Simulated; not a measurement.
**Quasiparticle gap of P (layers cut from the bulk crystal)**

Wanted: the fundamental gap of P (layers cut from the bulk crystal) with a many-body correction, and what it costs.

Main program and level: unnamed code; HSE06, then G0W0 on it, plane waves, PAW.

### 1. The structure

The cell holds 4 atoms: 4 P. Cell: a = 4.440 Å, b = 3.297 Å, c = 27.400 Å, α = 90.0°, β = 90.0°, γ = 90.0°. It derives from P. Vacuum lies along c.

Coordinates:

```cif
data_structure
_symmetry_space_group_name_H-M 'P 1'
_symmetry_Int_Tables_number 1
_cell_length_a 4.4397
_cell_length_b 3.2973
_cell_length_c 27.4000
_cell_angle_alpha 90.000
_cell_angle_beta 90.000
_cell_angle_gamma 90.000
_cell_volume 401.11
loop_
_atom_site_label
_atom_site_type_symbol
_atom_site_fract_x
_atom_site_fract_y
_atom_site_fract_z
_atom_site_occupancy
P1 P 0.41751 0.39838 0.46128 1
P2 P 0.08249 0.89838 0.46128 1
P3 P 0.91751 0.89838 0.53872 1
P4 P 0.58249 0.39838 0.53872 1
```

The structure was relaxed with PBE-D3(BJ). The runs that relaxed it are not among those shown. The default PAW set here is soft_1. Its files were made with PBE. The Coulomb interaction is cut off across the vacuum.

### 2. The starting point: HSE06

The screened hybrid is the usual rung above semilocal functionals: a quarter of exact exchange, cut off beyond a few ångström.

This step: DFT, HSE06, plane waves, PAW.

File input.yaml:

```yaml
crystal:
  lattice:
    - [4.4396593299, 0.0, 0.0]
    - [0.0, 3.2973472277, 0.0]
    - [0.0, 0.0, 27.4]
  atoms:
    - { symbol: P, position: [0.4175149717, 0.3983795, 0.4612761587] }
    - { symbol: P, position: [0.0824850283, 0.8983795, 0.4612761587] }
    - { symbol: P, position: [0.9175149717, 0.8983795, 0.5387238413] }
    - { symbol: P, position: [0.5824850283, 0.3983795, 0.5387238413] }
  periodic: [true, true, false]
kpoints:
  mp_grid: { grid: [4, 6, 1] }
  band_path:
    path:
      - [0.0, 0.0, 0.0]
      - [0.5, 0.0, 0.0]
      - [0.5, 0.5, 0.0]
      - [0.0, 0.5, 0.0]
      - [0.0, 0.05, 0.0]
    npoints: 1
hamiltonian:
  xc: hse06
  pseudopotentials: { kind: paw, paw: { folder: "./paw" } }
scf:
  occupations: { method: fixed }
  n_extra_bands: 5
  convergence: { dr2_threshold: 1.0e-10 }
output:
  eigenvalues: true
```

Launch:

```sh
$ dft run input.yaml --threads 3 --pin off --max-ram 92160MiB --backend cuda --events-out ev --progress --plain --runs-dir out --devices 1 --max-vram 13GiB
```

Numbers of over 12 decimals in the logs are rounded to 6 here.

The log of the run:

```text
scf.n_extra_bands = 5 over 10 filled bands (N_el = 20.0): the run solves 15 bands
GPUs: using 1 of 1 available (devices: 1).
Engine: dft, x86_64-unknown-linux-gnu
Pseudopotentials: kind: paw
Pseudopotential: P, paw, valence charge 5, recommended cutoff 420 eV (normal), <dir>
Functional definition: HSE06
  parameter a = 0.25
  parameter omega = 0.11/bohr
  exchange = pbe_x - a*pbe_x_sr(omega) + a*exact_x_sr(omega)
  correlation = pbe_c
davidson cushion auto → on  (no smearing: the cushion is to keep the highest requested band from converging to the state above it; pin scf.eigensolver.cushion to override)
device memory: the entry about to start is reckoned to put 1.3 GiB on a device that reports 61.7 GiB free (of which the cap on the GPU budget leaves the run 13.0 GiB)
GPU FFT provider: cuFFT
GPU libraries: cuBLAS 13.8.2, cuFFT 12.4.0, cuSOLVER 12.3.4
Crystal: 4 atoms, lattice volume = 401.111 Å³
Basis set: ecut = 420 eV, 7891 PW (Γ)
Bands: 15, of which v1, the nominal top of the filled ones, is band 10 counted from 1 (9 counted from 0)
Symmetry: 8 space group operations
Space group: Pmna (ITA 53), of the structure as read, at distance tolerance 7.4e-5 Å
k-points: 12 of 24
Non-local potential: P, projectors of the file, l = 0: 2, l = 1: 2, l = 2: 1
PAW form: soft (Blöchl's): semilocal exchange-correlation on the pseudo side does not see the compensation charge
PAW frozen core: P, regenerated for the run's functional, and the local potential with it (the file was generated under x = pbe(κ = 0.804, μ = 0.219515), c = pbe(β = 0.066725))
PAW one-centre angular grid: P, 110 points (default); XC on 64 Gauss nodes
Initial density: superposition of atomic densities (neutral atoms: chi_scale 0, normalization atom)
Initial wavefunctions: pseudopotential atomic-orbital guess
GPU buffer pool allocated for 138240 grid points (all kernels)
GPU transforms: local potential and band sums: pruned to the plane-wave sphere, on 30×24×192
Functional: x = pbe(κ = 0.804, μ = 0.219515), c = pbe(β = 0.066725), warm-up for x = pbe(κ = 0.804, μ = 0.219515) + 0.25 (exact − pbe) at short range (hse, ω = 0.207870 Å⁻¹), c = pbe(β = 0.066725); HSE06 as pw.x's `hse` composes it (authors' and Libxc's form: `xc: wpbeh`)
iter 1 solved again at ethr=4.51e-3 eV; its pass at ethr=1.00e-1 eV (dr2=9.02e-1 eV) is discarded
SCF iter   1: F=—  HF=-3022.809455 eV  |F-HF|=—  |Δ(HF+E_count)|=         —  Δρ=1.74e-2  dr2=8.83e-1  ethr=4.51e-3  ⟨swp⟩=4.9  Hψ=1237  notcnv=0
preconditioner: auto → none  [insulator: Δε(μ)=0.887 eV  Ē_g=9.322 eV  n_scr=28 (ndim 8)  ℏωp=8.3 eV  f_vac=0.742]
SCF iter   2: F=—  HF=-3022.634200 eV  |F-HF|=—  |Δ(HF+E_count)|=   1.75e-1  Δρ=8.26e-3  dr2=1.71e-1  ethr=4.42e-3  ⟨swp⟩=2.7  Hψ=418  notcnv=0  defer=1
SCF iter   3: F=—  HF=-3022.610177 eV  |F-HF|=—  |Δ(HF+E_count)|=   2.40e-2  Δρ=1.08e-3  dr2=1.76e-2  ethr=8.53e-4  ⟨swp⟩=3.2  Hψ=438  notcnv=0  defer=1
iter 4 solved again at ethr=7.29e-6 eV; its pass at ethr=8.78e-5 eV (dr2=1.46e-3 eV) is discarded
SCF iter   4: F=—  HF=-3022.606330 eV  |F-HF|=—  |Δ(HF+E_count)|=   3.85e-3  Δρ=3.94e-4  dr2=1.52e-3  ethr=7.29e-6  ⟨swp⟩=3.2  Hψ=1041  notcnv=0  defer=2
SCF iter   5: F=-3022.605861 eV  HF=-3022.605862 eV  |F-HF|=1.29e-6  |Δ(HF+E_count)|=   4.68e-4  Δρ=9.59e-5  dr2=2.10e-5  ethr=7.29e-6  ⟨swp⟩=3.4  Hψ=512  notcnv=0  defer=1
SCF 1 stopped early in 5 iterations: F = -3022.605861 eV  dr2 = 2.10e-5
  greatest PAW one-centre occupation: 0.807 electrons in one spin orbital (limit 2), on the P atom at site 2 (counted from 0), in its partial waves of l = 0
device memory: the entry about to start is reckoned to put 2.0 GiB (of the 2.1 GiB reckoned in all, the device holds 0.1 GiB already) on a device that reports 61.6 GiB free (of which the cap on the GPU budget leaves the run 12.9 GiB)
GPU FFT provider: cuFFT
GPU libraries: cuBLAS 13.8.2, cuFFT 12.4.0, cuSOLVER 12.3.4
Initial density: handed on by an earlier stage of this run
Initial wavefunctions: those handed on with the density
GPU buffer pool allocated for 138240 grid points (all kernels)
GPU transforms: local potential and band sums: pruned to the plane-wave sphere, on 30×24×192
Functional: x = pbe(κ = 0.804, μ = 0.219515) + 0.25 (exact − pbe) at short range (hse, ω = 0.207870 Å⁻¹), c = pbe(β = 0.066725); HSE06 as pw.x's `hse` composes it (authors' and Libxc's form: `xc: wpbeh`)
Exchange kernel: α = 0.2500, screened, ω = 0.2079 Å⁻¹, Wigner–Seitz truncation, v(0) = 1044.6017 eV·Å³, q-mesh 4×6×1, nearest image of the exchange supercell L = 17.76 Å, pair-density grid 30×24×192, without the augmentation charges, whose exchange is taken in its separable form by FFT convolution over the k-point mesh (the finest that the files' search goes to), smooth part of the exact exchange by density-matrix convolution in up to 7.57 GiB of GPU memory as planned if the GPU has room (build and FFT work areas not counted)
Frozen-core exchange: fock
SCF iter   1: F=—  HF=-3024.404828 eV  |F-HF|=—  |Δ(HF+E_count)|=         —  Δρ=1.89e-3  dr2=1.41e-2  ethr=1.05e-6  ⟨swp⟩=11.6  Hψ=1307  notcnv=1
preconditioner: auto → none  [insulator: Δε(μ)=1.353 eV  Ē_g=10.627 eV  n_scr=28 (ndim 8)  ℏωp=8.3 eV  f_vac=0.752]
SCF iter   2: F=—  HF=-3024.399472 eV  |F-HF|=—  |Δ(HF+E_count)|=   5.36e-3  Δρ=4.47e-4  dr2=2.37e-3  ethr=1.05e-6  ⟨swp⟩=6.8  Hψ=923  notcnv=0  defer=4
SCF iter   3: F=—  HF=-3024.407607 eV  |F-HF|=—  |Δ(HF+E_count)|=   8.13e-3  Δρ=2.76e-4  dr2=3.77e-4  ethr=1.05e-6  ⟨swp⟩=6.2  Hψ=833  notcnv=0  defer=4
SCF iter   4: F=—  HF=-3024.407478 eV  |F-HF|=—  |Δ(HF+E_count)|=   1.29e-4  Δρ=4.95e-5  dr2=6.44e-5  ethr=1.05e-6  ⟨swp⟩=3.3  Hψ=504  notcnv=0  defer=2
SCF iter   5: F=—  HF=-3024.407762 eV  |F-HF|=—  |Δ(HF+E_count)|=   2.84e-4  Δρ=6.92e-5  dr2=3.30e-5  ethr=1.28e-7  ⟨swp⟩=5.2  Hψ=707  notcnv=0  defer=6
SCF iter   6: F=-3024.407751 eV  HF=-3024.407751 eV  |F-HF|=3.50e-8  |Δ(HF+E_count)|=   1.13e-5  Δρ=4.33e-6  dr2=1.65e-6  ethr=1.28e-7  ⟨swp⟩=3.2  Hψ=529  notcnv=0  defer=1
SCF 2 stopped early in 6 iterations: F = -3024.407751 eV  dr2 = 1.65e-6
  greatest PAW one-centre occupation: 0.801 electrons in one spin orbital (limit 2), on the P atom at site 3 (counted from 0), in its partial waves of l = 0
hybrid outer 1: dexx = +1.037e-2 eV, tail = 5.32e-6 eV
GPU FFT provider: cuFFT
GPU libraries: cuBLAS 13.8.2, cuFFT 12.4.0, cuSOLVER 12.3.4
GPU buffer pool allocated for 138240 grid points (all kernels)
GPU transforms: local potential and band sums: pruned to the plane-wave sphere, on 30×24×192
Exchange kernel: α = 0.2500, screened, ω = 0.2079 Å⁻¹, Wigner–Seitz truncation, v(0) = 1044.6017 eV·Å³, q-mesh 4×6×1, nearest image of the exchange supercell L = 17.76 Å, pair-density grid 30×24×192, without the augmentation charges, whose exchange is taken in its separable form by FFT convolution over the k-point mesh (the finest that the files' search goes to), smooth part of the exact exchange by density-matrix convolution in up to 7.57 GiB of GPU memory as planned if the GPU has room (build and FFT work areas not counted)
Frozen-core exchange: fock
SCF iter   1: F=—  HF=-3024.407665 eV  |F-HF|=—  |Δ(HF+E_count)|=         —  Δρ=8.95e-6  dr2=3.36e-7  ethr=1.33e-7  ⟨swp⟩=4.2  Hψ=457  notcnv=0
preconditioner: auto → none  [insulator: Δε(μ)=1.411 eV  Ē_g=10.649 eV  n_scr=28 (ndim 8)  ℏωp=8.3 eV  f_vac=0.753]
iter 2 solved again at ethr=8.14e-11 eV; its pass at ethr=1.40e-9 eV (dr2=1.63e-8 eV) is discarded
SCF iter   2: F=—  HF=-3024.407665 eV  |F-HF|=—  |Δ(HF+E_count)|=   2.68e-8  Δρ=2.37e-6  dr2=4.45e-8  ethr=8.14e-11  ⟨swp⟩=3.7  Hψ=1122  notcnv=0  defer=1
SCF iter   3: F=—  HF=-3024.407665 eV  |F-HF|=—  |Δ(HF+E_count)|=   2.19e-7  Δρ=1.14e-6  dr2=6.92e-9  ethr=8.14e-11  ⟨swp⟩=5.9  Hψ=715  notcnv=0  defer=9
SCF iter   4: F=—  HF=-3024.407665 eV  |F-HF|=—  |Δ(HF+E_count)|=   2.20e-9  Δρ=3.71e-7  dr2=1.67e-9  ethr=2.98e-11  ⟨swp⟩=3.7  Hψ=512  notcnv=0  defer=4
SCF iter   5: F=—  HF=-3024.407665 eV  |F-HF|=—  |Δ(HF+E_count)|=   7.84e-9  Δρ=3.21e-7  dr2=6.53e-10  ethr=3.47e-12  ⟨swp⟩=6.3  Hψ=734  notcnv=0  defer=13
SCF iter   6: F=-3024.407665 eV  HF=-3024.407665 eV  |F-HF|=4.55e-13  |Δ(HF+E_count)|=  2.22e-10  Δρ=2.03e-8  dr2=6.15e-11  ethr=3.07e-12  ⟨swp⟩=3.8  Hψ=532  notcnv=0  defer=5
SCF 3 converged in 6 iterations: F = -3024.407665 eV  dr2 = 6.15e-11
  greatest PAW one-centre occupation: 0.801 electrons in one spin orbital (limit 2), on the P atom at site 1 (counted from 0), in its partial waves of l = 0
hybrid outer 2: dexx = +2.943e-7 eV, tail = 5.50e-10 eV, Δε = 6.94e-4 eV (about 8.10e-6 eV left of the loop's levels)
device memory: the entry about to start is reckoned to put 0.8 GiB on a device that reports 59.6 GiB free (of which the cap on the GPU budget leaves the run 13.0 GiB)
NSCF: frozen V_eff on 5 k-points
hybrid SCF converged: 2 outer / 12 inner (+5 warm-up), last move |dexx| = 2.94e-7 eV, tail = 5.50e-10 eV
Stability not checked: this state was not tested for a lower state beside it, because the functional holds exact exchange (a hybrid, or Hartree-Fock), whose exchange loop this test does not read (fock_operator; see scf.lower_state_search)
Free energy (F): -3024.407665 eV
Frozen-core exchange: fock
Harris-Foulkes:  -3024.407665 eV  (|F-HF|=4.55e-13)
Internal energy: -3024.407665 eV  (E = F + TS)
E sigma→0 (E₀):  -3024.407665 eV
Fermi energy:    -5.351137 eV
--- Per-component energies (eV) ---
  E_band       = -243.708482
  E_kinetic    = 273.336822
  E_local      = -13747.009297  (includes V_loc(G=0)·N_el)
  E_nonlocal   = 127.580690
  E_hartree    = 6697.354544
  E_xc         = -235.130875
  E_vxc        = -197.067345  (∫ρ·V_xc dr)
  E_exx        = -32.063245  (= α·E_x^exact, valence–valence)
  E_paw        = -2256.899508  (= ΣΔE_a)
  E_vpaw       = -31.132004  (= ΣTr[D̂ρ^β])
  E_aug_tail   = -0.000001  (compensation charges beyond the density's cutoff)
  E_ewald      = 6148.725814
  E_core_change = -0.302608  (= ΣΔE_core)
  E_smearing   = -0.000000  (= −TS)
  E_closure    = -0.000000  (closes the sum)
  Σ components = -3024.407665   (vs F -3024.407665, Δ=9.09e-13)
--- Band table (eV; the first three rows and the last of 12) ---
  k-point 0: bands = [... 6 lower, -9.1389, -7.3957, -7.2756, -5.3511, -3.9405, -3.0653, -1.7519, -0.9429, ... 1 higher]
  k-point 1: bands = [... 6 lower, -10.2224, -8.4505, -7.2550, -5.5166, -3.5930, -2.5313, -0.6099, -0.1733, ... 1 higher]
  k-point 2: bands = [... 6 lower, -9.3154, -8.4304, -7.4096, -6.4138, -3.7145, -2.6449, -2.3941, -1.8718, ... 1 higher]
  k-point 11: bands = [... 6 lower, -10.7084, -10.7084, -6.8033, -6.8033, -2.1568, -2.1568, -0.1211, -0.1211, ... 1 higher]
  the weakly bound empty levels are not read free of the cell's end (exact_exchange)
```

The job ended after 39 s (1 × NVIDIA H100 80GB HBM3 (shared by 6 runs) with 3 threads of AMD EPYC 7R13 (Zen 3), shared host; peak memory 1.8 GiB).

In the SCF lines HF is the Harris–Foulkes energy and dr2 the Hartree energy of the density residual, in eV; the loop may stop once dr2 is under the threshold and the program's other checks hold. Hψ counts applications of the Hamiltonian.

This step gave:

| Item | Value |
| --- | --- |
| gap | 1.411 eV |
| valence top at | Γ |
| conduction bottom at | Γ |
| least direct gap | 1.411 eV |
| cell height | 27.4 Å |
| thickness between outer atoms | 2.122 Å |
| ionisation potential (top face) | 5.351 eV |
| electron affinity (top face) | 3.940 eV |
| exact-exchange fraction | 0.25 |

The gap is direct, at Γ.

(Continued in part 2 of 2.)

[Paths, hosts, dates, memory and timing lines, banners, echoed tables and standing remarks are left out of the program output.]

[Logs are printed without paths, hosts, clocks, repeated set-up lines and the standing remarks that a program may print on its own settings, such as how far it seeks lower states.]

[Runs of the session that timed out or met a known fault of the program may be left out.]

[Cells called generated may have been cut or substituted from an entry of the Crystallography Open Database or the Materials Project.]

[Hosts, paths, dates, database ids (printed as entryN), source tags and the programs' standing remarks are cut or masked in the printed files.]
